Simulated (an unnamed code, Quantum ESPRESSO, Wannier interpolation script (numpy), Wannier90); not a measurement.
# MnSe: anomalous Hall and Nernst conductivities from Wannier functions, part 2 of 2

How large a transverse current does the Berry curvature of MnSe drive, and how does it follow the filling?

Quantum ESPRESSO and Wannier90; PBE, plane waves, spinors with spin–orbit coupling; Wannier interpolation.

So far. Step 9 (Sums over the zone): On the meshes from coarse to fine the spin Hall component y:zx at 300 K reads 11, 10 and 10 (hbar/e) S/cm. The value is small.

The database entry behind the starting cell is an old determination (1938), so it need not match the best structure at ambient conditions.

## 9. Sums over the zone (continued)

Lorentzian half width 0.2 eV; sound only where both levels lie in the frozen window. The interband conductivity by photon energy:

```
photon energy (eV)  Re xx = Re zz (S/cm)  Re yy (S/cm)  Re zx (S/cm)  Im zx (S/cm)
            0.0000                   257           266           -61             0
            0.2500                   281           284           -72           -19
            0.5000                   274           270           -49           -51
            0.7500                   268           259           -15           -49
            1.0000                   229           222            -2           -33
            1.2500                   236           233             2           -23
            1.5000                   242           241             2           -15
            1.7500                   269           268             5           -11
            2.0000                   325           325             7            -6
            2.2500                   399           399             8            -1
            2.5000                   490           490            12             4
            2.7500                   625           626            20            13
            3.0000                   874           875            33            36
            3.2500                  1395          1404            25            91
            3.5000                  2166          2168           -27           147
            3.7500                  3107          3111          -180           166
            4.0000                  3315          3330          -259           -17
            4.2500                  3055          3059          -190          -120
            4.5000                  3070          3075          -135          -176
            4.7500                  3526          3500           -36          -221
            5.0000                  3779          3767            98          -181
            5.2500                  3276          3293           110           -43
            5.5000                  2770          2787            58             1
            5.7500                  2545          2555            14            13
            6.0000                  2076          2083           -26            -9
```

## 10. Spin Hall conductivity by postw90

postw90 gives one component by its own formula, as a check of size and sign.

The input, w.win:

```
(the same file with)
berry = true
berry_task = shc
shc_method = qiao
berry_kmesh = 20 20 20
shc_alpha = 1
shc_beta = 2
shc_gamma = 3
kubo_adpt_smr = false
kubo_smr_fixed_en_width = 0.1
fermi_energy_min = 7.6248
fermi_energy_max = 9.6248
fermi_energy_step = 0.1
```

Started as:

```
$ OMP_NUM_THREADS=1 mpirun -n 2 postw90.x w > shc.out
```

The component asked for, z:xy, has its spin off the axis of the moments.

T = 0 K, mesh [20, 20, 20]. Table of spin Hall conductivity, z:xy by shift of the Fermi energy, zero at the Fermi energy typed for the model:

```
shift of the Fermi energy (eV)  spin Hall conductivity, z:xy ((hbar/e) S/cm)
                        -1.000                                          38.9
                        -0.900                                          32.4
                        -0.800                                          10.7
                        -0.700                                           6.8
                        -0.600                                           3.6
                        -0.500                                           8.1
                        -0.400                                           8.9
                        -0.300                                           6.1
                        -0.200                                           9.4
                        -0.100                                           6.4
                         0.000                                          10.1
                         0.100                                            11
                         0.200                                          -0.3
                         0.300                                          -4.1
                         0.400                                            -4
                         0.500                                          -3.3
                         0.600                                            -2
                         0.700                                             2
                         0.800                                           2.5
                         0.900                                          -2.5
                         1.000                                            -8
```

The scan is centred on the Fermi energy typed for the model. At zero temperature and on this coarse mesh it is a rough check: at zero shift it gives 10.1, and the dense sum at 300 K gave 5.7 for this component. The two also damp close pairs of states differently (0.1 and 0.02 eV), which matters where spin–orbit splittings are that small.

## 11. Outcome

```json
{
  "state": "ferromagnetic",
  "anomalous Hall conductivity at 300 K (yz, zx, xy)": "0, -29, 0 S/cm",
  "anomalous Nernst conductivity at 300 K": "0, 0.31, 0 A/(m K), in doubt",
  "spin Hall conductivity y:zx (spin:current,field) at 300 K": "10 (hbar/e) S/cm",
  "Wannier functions": "20, miss along the path 24 meV r.m.s. near the Fermi energy"
}
```

What this shows: At 300 K the intrinsic Hall conductivity along the spin axis is -29 S/cm (in doubt, see below). The spin Hall conductivity y:zx is 10 (hbar/e) S/cm (in doubt, see below). Within ±1.0 eV this spin Hall component is largest in size, about -229, with the Fermi energy shifted by 0.65 eV, and it changes sign in that range; away from zero shift the mesh wasn't checked. In doubt: the Hall value (a trial orbital is missing at some k-point), the Nernst value (a trial orbital is missing at some k-point) and the spin Hall value (a trial orbital is missing at some k-point). A shift of the Fermi energy by ±0.1 eV moves the largest component between -87.3 and -5.1 S/cm, so doping, disorder or another functional can change it much. The curvature on the map reaches about 153 Å². The search found 1 touching points with a Chern number within 0.2 eV of the Fermi energy; their charges sum to -1, so the list is not whole. In the results only the spin Hall component with the spin along the moments is given; where spin–orbit splittings are small, it also hangs on the damping of close pairs (0.02 eV here). Only the intrinsic part is computed; wherever there are carriers, scattering adds side-jump and skew parts of either sign. The typed magnetic state was kept; it was not shown to be the lowest, and a real sample may order otherwise.

[Logs and program files are shortened in this print: banners, set-up blocks, solver, clock and traceback lines can be left out without a mark of their own.]

[Logs are printed without paths, hosts, clocks, repeated set-up lines and the standing remarks that a program may print on its own settings, such as how far it seeks lower states.]

[Hosts, paths, dates, database ids (printed as entryN), source tags and the programs' standing remarks are cut or masked in the printed files.]

[Where a cell is said to come from a database of computed structures, the database is the Materials Project.]

[Lattice constants of own cells that a recipe calls measured were typed without a cited source.]

[This study's Quantum ESPRESSO runs used version 7.5.]
